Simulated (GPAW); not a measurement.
# A resonance of the O K edge of BaTiO3 (P4mm) against bond length

The cell was scaled uniformly, with the atoms at fixed fractional places, and the O K spectrum of atom 3 (2 Ti at 2.00 Å (linear, site symmetry 2mm) at V × 1) was computed each time (GPAW, LDA, full core hole (charged cell), 10-atom cell with 5.7 Å between holes, 6×6×6 k points, dipole transitions, Gaussian full width 0.9 eV up to 4 eV, rising linearly to 3.5 eV at 25 eV). One of the maxima over 12 eV that can be followed through the series is drawn at random; its energy counts from each run's own zero, the lowest empty level, and is refined by a parabola through three grid points.

| volume | nearest distance R (Å) | maximum (eV) |
| --- | --- | --- |
| V × 0.94 | 1.962 | 13.06 |
| V × 0.97 | 1.983 | 12.74 |
| V × 1 | 2.003 | 12.45 |
| V × 1.03 | 2.023 | ? |
| V × 1.06 | 2.042 | 11.94 |

The database entry behind the starting cell differs from later determinations by our own check (c/a about 0.6 % short), so it need not match the best structure at ambient conditions.

Q: A scattering resonance should follow E = a + b/R². Fit this to the given rows and predict the maximum at V × 1.03.

With x = 1/R²: 0.25978, 0.25430, 0.24925 and 0.23982 Å⁻², mean 0.25079; the mean of E is 12.547 eV. Σ(x − x̄)(E − Ē) = 0.0121 and Σ(x − x̄)² = 0.0002159, so b = 56.0 eV Å² and a = 12.547 − 56.0 × 0.25079 = -1.51 eV. The line passes the given rows within 0.01 eV. At R = 2.023 Å, x = 0.24435 and E = 12.19 eV. The run gives 12.19 eV: the interpolation misses by -0.00 eV, against a total move of 1.12 eV over the series. The offset a shouldn't be read as the rule's energy origin: the zero itself moves with volume. Over so small a range of R any smooth trend fits this form. The crystal has 2 inequivalent O sites and not all are shown here, while a measurement adds them all. The holes are only 5.7 Å apart, so the shape is probably not converged with cell size; no larger cell was run here.

Wall times in the study that this comes from, which may hold more runs than are used here (GPAW, LDA, BaTiO3, cutoff 500 eV), all on 4 MPI ranks of Intel Xeon Platinum 8488C (Sapphire Rapids), shared host:

| run | atoms | k-mesh | spectrum's k-mesh | empty bands | core hole | wall time |
| --- | --- | --- | --- | --- | --- | --- |
| SCF | 5 | 6×6×6 | – | – | – | 23 s |
| core-level spectrum | 10 | 4×4×4 | 6×6×6 | 90 | FCH | 2 min |
| core-level spectrum | 10 | 4×4×4 | 6×6×6 | 85 | FCH | 2.4 min |
| core-level spectrum | 10 | 4×4×4 | 6×6×6 | 87 | FCH | 1.9 min |
| core-level spectrum | 10 | 4×4×4 | 6×6×6 | 92 | FCH | 2.6 min |
| core-level spectrum | 10 | 4×4×4 | 6×6×6 | 94 | FCH | 3.4 min |

[Hosts, paths, dates, database ids (printed as entryN), source tags and the programs' standing remarks are cut or masked in the printed files.]

[Lists of maxima count a maximum above −3 eV only where it reaches 4 % of the highest in the window and stands out from its surroundings by 2 % of it (1.5 % where it reaches 55 %); shoulders and weaker maxima are passed over, and of the rest the first, up to two pre-edge ones and the few strongest are named.]
